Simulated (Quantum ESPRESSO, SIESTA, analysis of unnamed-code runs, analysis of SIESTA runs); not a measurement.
# Where Ti_Zr puts its levels in ZrO2 (P2_1/c) (SIESTA)

Question: at which Fermi levels does Ti_Zr in ZrO2 (P2_1/c) change its charge? Model: a cell of 96 host atoms with 1 Zr taken out and 1 Ti put in.

Calculated with SIESTA 5.4.2; SIESTA numerical-orbital DFT, PBEsol, DZP basis, PseudoDojo 0.4.1 potentials converted to PSML; charged supercells in a uniform background, point-charge correction with alignment at far sites.

Most raw output is cut from this account.

## (1) The structure

The cell holds 96 atoms: 31 Zr, 64 O and 1 Ti. Its edges and angles: a = 10.318 Å, b = 10.502 Å, c = 10.601 Å, α = 90.0°, β = 99.5°, γ = 90.0°. It derives from ZrO2 (space group P2_1/c). Nearest the centre at fractional (0.639, 0.521, 0.605): Ti88 at 0.00 Å, O90 at 2.07 Å, O24 at 2.07 Å, O68 at 2.16 Å, O77 at 2.17 Å, O91 at 2.19 Å, O93 at 2.24 Å, O58 at 2.25 Å.

Known beforehand: the electronic dielectric constant, principal values (4.97, 5.42, 5.43), and the static one, principal values (16.75, 21.22, 23.28), from a response run on this crystal (DFPT, PBEsol, Quantum ESPRESSO) at that run's own cell.

The cell's shortest repeat is 10.3 Å.

## (2) The host's cell

The cell is relaxed in the program that runs the defects, since a lattice taken from elsewhere would leave a stress that the defect's energy picks up.

host.fdf reads:

```
SystemName                      ZrO2
SystemLabel                     host
NumberOfSpecies                 2
NumberOfAtoms                   12
%block ChemicalSpeciesLabel
  1   40 Zr
  2    8 O
%endblock ChemicalSpeciesLabel
LatticeConstant                 1.0 Ang
%block LatticeVectors
     5.153987800     0.000000000     0.000000000
     0.000000000     5.228108700     0.000000000
    -0.873866000     0.000000000     5.257567800
%endblock LatticeVectors
AtomicCoordinatesFormat         Fractional
%block AtomicCoordinatesAndAtomicSpecies
     0.723690830     0.957853430     0.790402410  1
     0.723690830     0.542146570     0.290402410  1
     0.276309170     0.457853430     0.709597590  1
     0.276309170     0.042146570     0.209597590  1
     0.069208600     0.166288060     0.843828130  2
     0.069208600     0.333711940     0.343828130  2
     0.550696970     0.257420440     0.021395670  2
     0.449303030     0.757420440     0.478604330  2
     0.550696970     0.242579560     0.521395670  2
     0.449303030     0.742579560     0.978604330  2
     0.930791400     0.666288060     0.656171870  2
     0.930791400     0.833711940     0.156171870  2
%endblock AtomicCoordinatesAndAtomicSpecies
%block kgrid.MonkhorstPack
    5   0   0  0.00
    0   5   0  0.00
    0   0   4  0.00
%endblock kgrid.MonkhorstPack
XC.Functional                   GGA
XC.Authors                      PBEsol
PAO.BasisSize                   DZP
PAO.EnergyShift                 0.005 Ry
Mesh.Cutoff                     300 Ry
OccupationFunction              FD
ElectronicTemperature           0.01 eV
MaxSCFIterations                150
SCF.MustConverge                true
SCF.Mixer.Method                Pulay
SCF.Mixer.Weight                0.2
SCF.Mixer.History               10
SCF.DM.Tolerance                1.0e-4
SCF.H.Tolerance                 1.0e-3 eV
WriteForces                     true
Charge.Mulliken                 end
Diag.ParallelOverK              true
MD.TypeOfRun                    Broyden
MD.Steps                        90
MD.MaxForceTol                  0.01 eV/Ang
MD.MaxDispl                     0.15 Ang
WriteCoorStep                   true
AtomCoorFormatOut               Fractional
MD.VariableCell                 true
MD.MaxStressTol                 0.1 GPa
```

Started as:

```
> OMP_NUM_THREADS=1 mpirun -n 4 siesta host.fdf > host.out
```

Run time: 3.5 min. Hardware: 4 MPI ranks of Arm Neoverse V2, shared host; peak memory 0.93 GiB; 14 min of CPU time.

The volume went from 141.67 to 141.63 Å³ (0.0 %) in 27 steps.

The relaxation ends with a largest force of 0.012 eV/Å.

## (3) Is the host at rest in this supercell?

The defect-free supercell is relaxed from atoms displaced by 0.05 Å at random. If the crystal tilts or distorts on its own, that energy would otherwise be counted to the defect.

host.fdf reads:

```
SystemName                      ZrO2
SystemLabel                     host
NumberOfSpecies                 2
NumberOfAtoms                   96
%block ChemicalSpeciesLabel
  1   40 Zr
  2    8 O
%endblock ChemicalSpeciesLabel
LatticeConstant                 1.0 Ang
%block LatticeVectors
    10.318322000    -0.000002000     0.001048000
    -0.000002000    10.502016000     0.000004000
    -1.748416000     0.000004000    10.455782000
%endblock LatticeVectors
AtomicCoordinatesFormat         Fractional
%block AtomicCoordinatesAndAtomicSpecies
     0.362132203     0.481558795     0.391585582  1
     0.358410576     0.270913528     0.140691759  1
     0.139398868     0.228797747     0.350296596  1
     0.139394441     0.022997199     0.109357633  1
[... 86 atom lines left out ...]
     0.776369323     0.631337988     0.512798705  2
     0.719756105     0.880100787     0.743140917  2
     0.775666637     0.625592997     0.757487793  2
     0.726625082     0.870932812     0.995653048  2
     0.961323757     0.825713332     0.828289620  2
     0.960001877     0.918621715     0.582995311  2
%endblock AtomicCoordinatesAndAtomicSpecies
%block kgrid.MonkhorstPack
    1   0   0  0.25
    0   1   0  0.25
    0   0   1  0.25
%endblock kgrid.MonkhorstPack
XC.Functional                   GGA
XC.Authors                      PBEsol
PAO.BasisSize                   DZP
PAO.EnergyShift                 0.005 Ry
Mesh.Cutoff                     300 Ry
OccupationFunction              FD
ElectronicTemperature           0.01 eV
MaxSCFIterations                150
SCF.MustConverge                true
SCF.Mixer.Method                Pulay
SCF.Mixer.Weight                0.2
SCF.Mixer.History               10
SCF.DM.Tolerance                3.0e-4
SCF.H.Tolerance                 3.0e-3 eV
WriteForces                     true
Charge.Mulliken                 end
MD.TypeOfRun                    Broyden
MD.Steps                        90
MD.MaxForceTol                  0.02 eV/Ang
MD.MaxDispl                     0.15 Ang
WriteCoorStep                   true
AtomCoorFormatOut               Fractional
```

The job ended after 14 min (4 MPI ranks; peak memory 2.4 GiB; 57 min of CPU time).

After 12 steps the atoms stand at most 0.02 Å from their symmetric sites, so the symmetric structure holds.

## (4) Band edges

Levels are counted from the valence top, which comes from the unit cell, dense mesh; the energy of the host comes from the defect-free supercell at the defects' own k-points, so that the host's part of the sampling error cancels.

host.fdf reads:

```
SystemName                      ZrO2
SystemLabel                     host
NumberOfSpecies                 2
NumberOfAtoms                   12
%block ChemicalSpeciesLabel
  1   40 Zr
  2    8 O
%endblock ChemicalSpeciesLabel
LatticeConstant                 1.0 Ang
%block LatticeVectors
     5.159161000    -0.000001000     0.000524000
    -0.000001000     5.251008000     0.000002000
    -0.874208000     0.000002000     5.227891000
%endblock LatticeVectors
AtomicCoordinatesFormat         Fractional
%block AtomicCoordinatesAndAtomicSpecies
     0.722101366     0.957508947     0.790158920  1
     0.722102136     0.542493202     0.290158217  1
     0.277897476     0.457506989     0.709841783  1
     0.277896987     0.042493529     0.209841655  1
     0.074768961     0.154814734     0.834546189  2
     0.074769196     0.345186563     0.334546212  2
     0.552396510     0.258023130     0.017318844  2
     0.447602959     0.758023123     0.482681437  2
     0.552396298     0.241977448     0.517318754  2
     0.447602941     0.741977442     0.982681347  2
     0.925230578     0.654814389     0.665453597  2
     0.925230231     0.845186218     0.165453620  2
%endblock AtomicCoordinatesAndAtomicSpecies
%block kgrid.MonkhorstPack
    6   0   0  0.00
    0   6   0  0.00
    0   0   6  0.00
%endblock kgrid.MonkhorstPack
XC.Functional                   GGA
XC.Authors                      PBEsol
PAO.BasisSize                   DZP
PAO.EnergyShift                 0.005 Ry
Mesh.Cutoff                     300 Ry
OccupationFunction              FD
ElectronicTemperature           0.01 eV
MaxSCFIterations                150
SCF.MustConverge                true
SCF.Mixer.Method                Pulay
SCF.Mixer.Weight                0.2
SCF.Mixer.History               10
SCF.DM.Tolerance                1.0e-4
SCF.H.Tolerance                 1.0e-3 eV
WriteForces                     true
Charge.Mulliken                 end
```

Started as:

```
> OMP_NUM_THREADS=1 siesta host.fdf > host.out
```

The job ended after 91 s (1 MPI rank; peak memory 0.35 GiB).

The gap at this level is 3.29 eV.

Test of the sampling: at one point at (¼, ¼, ¼) the host's energy lies under 1 meV an atom below its value on the primitive cell's dense mesh, close enough for the relaxations.

## (5) Relaxing each charge state

Each state starts from the atoms near the defect displaced at random, so that no symmetry of the ideal site is imposed. An odd electron count needs spin polarisation, and the total moment is held fixed to keep the state apart from its neighbours in spin. Charge −1 is shown in full.

defect.fdf reads:

```
SystemName                      Zr31TiO64
SystemLabel                     defect
NumberOfSpecies                 3
NumberOfAtoms                   96
%block ChemicalSpeciesLabel
  1   40 Zr
  2    8 O
  3   22 Ti
%endblock ChemicalSpeciesLabel
LatticeConstant                 1.0 Ang
%block LatticeVectors
    10.318322000    -0.000002000     0.001048000
    -0.000002000    10.502016000     0.000004000
    -1.748416000     0.000004000    10.455782000
%endblock LatticeVectors
AtomicCoordinatesFormat         Fractional
%block AtomicCoordinatesAndAtomicSpecies
     0.361407553     0.482830857     0.397549250  1
     0.361051068     0.271246601     0.145079109  1
[... 7 atom lines left out ...]
     0.223801471     0.370988721     0.491340674  2
     0.463415806     0.324825817     0.328967358  2
[... 1 atom line left out ...]
     0.361050683     0.478754474     0.895079460  1
     0.357244903     0.271795493     0.641536166  1
[... 8 atom lines left out ...]
     0.462694457     0.331593281     0.834985019  2
     0.466372162     0.422852949     0.586357804  2
[... 4 atom lines left out ...]
     0.037384481     0.577407367     0.417273095  2
[... 3 atom lines left out ...]
     0.276198149     0.620988724     0.258659377  2
[... 1 atom line left out ...]
     0.466158958     0.824110218     0.333231275  2
[... 2 atom lines left out ...]
     0.362992990     0.768938328     0.641710831  1
[... 2 atom lines left out ...]
     0.037384481     0.577407367     0.917273095  2
     0.034073080     0.675633827     0.668492762  2
     0.277698680     0.633275550     0.510425669  2
[... 1 atom line left out ...]
     0.273851057     0.621723893     0.754203821  2
[... 1 atom line left out ...]
     0.462615289     0.827407194     0.832726798  2
     0.462615115     0.922593109     0.582726810  2
     0.861678551     0.482306271     0.398262669  1
[... 1 atom line left out ...]
     0.636105079     0.225600538     0.356708918  1
[... 4 atom lines left out ...]
     0.723712146     0.375000502     0.238786930  2
[... 1 atom line left out ...]
     0.719873942     0.371521458     0.493494527  2
[... 2 atom lines left out ...]
     0.858110271     0.481688586     0.892193539  1
     0.860232610     0.272941666     0.640610906  1
     0.638676091     0.225291266     0.858104080  1
[... 2 atom lines left out ...]
     0.534663964     0.170363574     0.663589353  2
     0.776198255     0.129011565     0.508659422  2
     0.725480240     0.377602658     0.745817228  2
     0.776198149     0.120988724     0.758659377  2
     0.728255028     0.370124844     0.990257035  2
     0.965451990     0.326894413     0.829364650  2
     0.966510527     0.420312832     0.585128713  2
[... 2 atom lines left out ...]
     0.641331245     0.728788106     0.351178433  1
[... 1 atom line left out ...]
     0.534632926     0.578749960     0.420505741  2
     0.537384598     0.672593282     0.167273106  2
     0.779744472     0.627687057     0.006239411  2
[... 1 atom line left out ...]
     0.776202243     0.618941253     0.254401911  2
     0.720307685     0.869701688     0.493841206  2
[... 3 atom lines left out ...]
     0.863946711     0.774907313     0.646712543  1
     0.642908233     0.727432778     0.853089404  1
     0.636579833     0.524872972     0.602498785  3
     0.533300537     0.576760643     0.919160249  2
     0.538665108     0.669373546     0.670728249  2
     0.780693545     0.629925722     0.507706888  2
     0.728603682     0.878743464     0.741151434  2
     0.777851501     0.625126858     0.757215682  2
[... 2 atom lines left out ...]
     0.962615115     0.922593109     0.582726810  2
%endblock AtomicCoordinatesAndAtomicSpecies
%block kgrid.MonkhorstPack
    1   0   0  0.25
    0   1   0  0.25
    0   0   1  0.25
%endblock kgrid.MonkhorstPack
XC.Functional                   GGA
XC.Authors                      PBEsol
PAO.BasisSize                   DZP
PAO.EnergyShift                 0.005 Ry
Mesh.Cutoff                     300 Ry
NetCharge                       -1.0
Spin                            polarized
%block DM.InitSpin
    88   1.000
%endblock DM.InitSpin
Spin.Fix                        true
Spin.Total                      1.0
OccupationFunction              FD
ElectronicTemperature           0.01 eV
MaxSCFIterations                150
SCF.MustConverge                true
SCF.Mixer.Method                Pulay
SCF.Mixer.Weight                0.1
SCF.Mixer.History               10
SCF.DM.Tolerance                3.0e-4
SCF.H.Tolerance                 3.0e-3 eV
WriteForces                     true
Charge.Mulliken                 end
SaveRho                         true
SaveElectrostaticPotential      true
Charge.Hirshfeld                end
Charge.Voronoi                  end
MD.TypeOfRun                    Broyden
MD.Steps                        90
MD.MaxForceTol                  0.04 eV/Ang
MD.MaxDispl                     0.15 Ang
WriteCoorStep                   true
AtomCoorFormatOut               Fractional
```

Started as:

```
> OMP_NUM_THREADS=1 siesta defect.fdf > defect.out
```

Wall time 1.9 h (1 MPI rank); peak memory 2.1 GiB.

The steps and moves of this run count from the displaced start.

Step by step:

| step | energy less that of the first step (eV) | largest force (eV/Å) |
| --- | --- | --- |
| 0 | 0.0000 | 1.9487 |
| 1 | -0.5672 | 0.7031 |
| 2 | -0.7126 | 0.5238 |
| 3 | -0.7913 | 0.3312 |
| 4 | -0.8205 | 0.1797 |
| 5 | -0.8335 | 0.0975 |
| 6 | -0.8386 | 0.0798 |
| 7 | -0.8422 | 0.0622 |
| 8 | -0.8442 | 0.0451 |

The atoms that moved most (Å):

| atom | dx | dy | dz | length |
| --- | --- | --- | --- | --- |
| O68 | -0.042 | 0.045 | -0.063 | 0.088 |
| Zr86 | -0.050 | -0.065 | -0.026 | 0.086 |
| O77 | 0.073 | -0.029 | 0.029 | 0.083 |
| Zr14 | 0.064 | 0.033 | 0.028 | 0.077 |
| Zr63 | 0.020 | 0.055 | -0.045 | 0.074 |
| Zr75 | -0.025 | -0.016 | 0.062 | 0.069 |
| Zr62 | -0.038 | 0.026 | 0.043 | 0.063 |
| O93 | -0.028 | -0.050 | -0.014 | 0.059 |

Neighbours of Ti88 at the end:

| atom | distance (Å) |
| --- | --- |
| O90 | 2.009 |
| O24 | 2.033 |
| O77 | 2.046 |
| O68 | 2.176 |
| O91 | 2.176 |
| O93 | 2.228 |
| O58 | 2.236 |
| Zr1 | 3.278 |

Energies on the run's own zero. States near gap, by row:

| spin | k | band | energy (eV) | filled by count |
| --- | --- | --- | --- | --- |
| up | 0 | 381 | -8.131 | 1 |
| up | 0 | 382 | -8.048 | 1 |
| up | 0 | 383 | -7.904 | 1 |
| up | 0 | 384 | -7.869 | 1 |
| up | 0 | 385 | -4.638 | 1 |
| up | 0 | 386 | -4.499 | 0 |
| up | 0 | 387 | -4.317 | 0 |
| up | 0 | 388 | -4.207 | 0 |
| up | 0 | 389 | -4.07 | 0 |
| down | 0 | 380 | -8.169 | 1 |
| down | 0 | 381 | -8.13 | 1 |
| down | 0 | 382 | -8.048 | 1 |
| down | 0 | 383 | -7.904 | 1 |
| down | 0 | 384 | -7.869 | 1 |
| down | 0 | 385 | -4.366 | 0 |
| down | 0 | 386 | -4.256 | 0 |
| down | 0 | 387 | -4.148 | 0 |
| down | 0 | 388 | -4.071 | 0 |

The states that were run, at one point at (¼, ¼, ¼), on 1 MPI rank of Arm Neoverse V2, shared host:

| charge | moment (μB) | outcome | structures computed | largest displacement of a host atom from its site (Å) | lowest empty less highest filled level (eV) | time |
| --- | --- | --- | --- | --- | --- | --- |
| 0 | 0 | converged | 9 | 0.12 | 2.91 | 46 min |
| −1 | 1 | converged | 9 | 0.08 | 0.14 | 1.9 h |
| +1 | 1 | timeout | 8 | - | - | 2.5 h |

Against the host's sites the lattice moves most at charge 0 (0.12 Å); the smallest move among the states is 0.08 Å.

## (6) Corrections and levels

A charged cell interacts with its images and the background. The point-charge term, screened by the static dielectric constant, takes that out, and the potential far from the defect is aligned with the host's. Chemical potentials: O (O2 molecule), Ti (hcp) and Zr (hcp), run alike.

By state, in eV; the first energy still holds the atoms taken out or put in:

| charge | moment (μB) | energy over the host, electrons at the valence top | point-charge term | potential shift at far sites | its spread | correction |
| --- | --- | --- | --- | --- | --- | --- |
| −1 | 1 | -232.437 | 0.096 | 0.058 | 0.056 | 0.038 |
| 0 | 0 | -235.417 | 0.000 | - | - | 0.000 |

Potentials at atomic sites for charge −1, some of the atoms; distances and the model charge refer to the site on which the defect was built:

| atom | distance from that site (Å) | potential less the host's (eV) | point-charge model (eV) |
| --- | --- | --- | --- |
| O90 | 2.026 | 0.464 | 0.169 |
| Zr75 | 3.405 | 0.015 | 0.019 |
| O43 | 3.881 | -0.072 | 0.026 |
| O81 | 4.287 | -0.012 | -0.015 |
| Zr13 | 4.560 | -0.035 | -0.015 |
| O20 | 4.970 | 0.018 | -0.005 |
| O8 | 5.471 | 0.098 | -0.032 |
| Zr25 | 5.843 | -0.020 | -0.029 |
| O21 | 6.028 | 0.115 | -0.030 |
| O22 | 6.587 | 0.007 | -0.039 |
| O46 | 7.374 | 0.009 | -0.049 |

Over the charge states the far sites scatter by a standard deviation of up to 0.06 eV about the model once its mean shift is taken off, which is the uncertainty of the alignment.

Limit set by the element alone; other compounds of these elements are not counted. Chemical potentials from the elements' reference states: O 0.00 eV, Zr -10.75 eV, Ti 0.00 eV. Formation energies (O-rich), with the Fermi level at the valence top and at the conduction bottom (gap 3.29 eV):

| charge | at valence top (eV) | at conduction bottom (eV) | correction included (eV) |
| --- | --- | --- | --- |
| 0 | -9.31 | -9.31 | 0.00 |
| −1 | -6.29 | -9.58 | 0.04 |

```csv
Fermi level (eV),lowest formation energy (eV)
0.00,-9.31
0.30,-9.31
0.60,-9.31
0.90,-9.31
1.19,-9.31
1.49,-9.31
1.79,-9.31
2.09,-9.31
2.39,-9.31
2.69,-9.31
2.99,-9.31
3.29,-9.58
```

Limit set by the element alone; other compounds of these elements are not counted. Chemical potentials from the elements' reference states: Zr 0.00 eV, O -5.38 eV, Ti 0.00 eV. Formation energy by charge state (Zr-rich; gap 3.29 eV):

| charge | at valence top (eV) | at conduction bottom (eV) | correction included (eV) |
| --- | --- | --- | --- |
| 0 | 1.44 | 1.44 | 0.00 |
| −1 | 4.46 | 1.17 | 0.04 |

(Fermi level (eV), lowest formation energy (eV)): (0.00, 1.44), (0.30, 1.44), (0.60, 1.44), (0.90, 1.44), (1.19, 1.44), (1.49, 1.44), (1.79, 1.44), (2.09, 1.44), (2.39, 1.44), (2.69, 1.44), (2.99, 1.44), (3.29, 1.17)

So at this level: (0/−1) at 3.02 eV (2.98 without the correction), in a gap of 3.29 eV.

Charge transition levels, in eV, zero at the valence-band top of the host:

|  | conduction bottom | valence top |
| --- | --- | --- |
| Ti_Zr | 3.29 | 0.00 |

|  | level | energy (eV) |
| --- | --- | --- |
| Ti_Zr | (0/−1) | 3.02 |

## (7) What came out

| Quantity | Value |
| --- | --- |
| gap of the host (SIESTA, PBEsol) | 3.29 eV |
| level (0/minus 1), SIESTA, PBEsol, DZP, k = ¼ | 3.02 eV above the valence top |

At the level trusted most (SIESTA, PBEsol, DZP, k = ¼) the charge changes at 3.02 eV (0/−1) above the valence top, in a gap of 3.29 eV. Charge +1 was not obtained at that level, so the range of the outermost state is not bounded on that side. Of the charges placed (−1 and 0), the lowest changes at 3.02 eV (0/−1) above the valence top, in a gap of 3.29 eV. Run too, but set aside: SIESTA, PBEsol, DZP, 2×2×2 (fewer than two charges were obtained). Not obtained: charge +1 with moment 1 μB (time limit). Only the charges −1 and 0 were placed; others may be stable too. Compounds of Ti with the host's elements are not counted; they lower the chemical potential of the dopant and raise these formation energies. Limits: one k-point off the zone centre stands for the whole zone; PBEsol makes the gap too small and tends to spread out bound carriers; where a gas molecule sets a chemical potential or the host's formation energy, its binding is uncorrected.

[Logs are printed without paths, hosts, clocks, repeated set-up lines and the standing remarks that a program may print on its own settings, such as how far it seeks lower states.]

[Hosts, paths, dates, database ids (printed as entryN), source tags and the programs' standing remarks are cut or masked in the printed files.]

[For some hosts the program warned that the k-mesh of the response run may be too coarse for force constants and the static dielectric constant; such warnings are not shown here.]

[Charge tables in the logs are Mulliken or Hirshfeld populations, whose sizes and signs can differ; where basis functions stand at a vacancy, SIESTA counts their charge against the missing atom's valence.]

[In relaxation paths of CP2K, step 0 can be the structure after the first move, since the trajectory file begins there, and the last row can be the final structure solved once more.]

[This study's Quantum ESPRESSO runs used version 7.5.]
